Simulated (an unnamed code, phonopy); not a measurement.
Records of electronic-structure calculations.

### SiC (Moissanite 3C, F-43m): phonons against volume

The structure is cubic, space group F-43m (No. 216). Conventional cell: a = 4.380 Å, b = 4.380 Å, c = 4.380 Å, α = 90.00°, β = 90.00°, γ = 90.00°. Nearest to Si lie 4 C at 1.90 Å. Nearest to C lie 4 Si at 1.90 Å. Farther neighbours are not listed.

```yaml
method: DFT PBE, scalar-relativistic, plane waves, PAW
program: the unnamed code and phonopy 4.10.0
settings_of_one_run: cutoff 420 eV, 12×12×12 k-mesh, fixed occupations, 4×4×4 q-mesh
cost: 14 runs, 9.4 min in all on 2 threads of Arm Neoverse V2, shared host (the runs of this entry)
notes: The program’s warnings: phonon interpolation lacks quadrupole term.
volume_expansion_coefficient_at_300_k: 7.95 1e-6/K
isothermal_bulk_modulus_at_300_k: 207.1 GPa
c_p_at_300_k: 13.93 J/mol-atom/K
grueneisen_parameter_at_300_k: 0.756
mean_mode_grueneisen_parameter_at_300_k: 0.741
```

Near room temperature SiC (Moissanite 3C) expands by 7.95 × 10⁻⁶/K in volume by PBE, with C_P = 13.9 J/(mol K) per mole of atoms and B_T = 207 GPa. C_P at room temperature is 56 % of the classical 3R an atom, so the stiffest modes are still partly frozen out.

[Logs are printed without paths, hosts, clocks, repeated set-up lines and the standing remarks that a program may print on its own settings, such as how far it seeks lower states.]

[Hosts, paths, dates, database ids (printed as entryN), source tags and the programs' standing remarks are cut or masked in the printed files.]

[A step with changed settings may run another functional than the one named; its input shows which.]
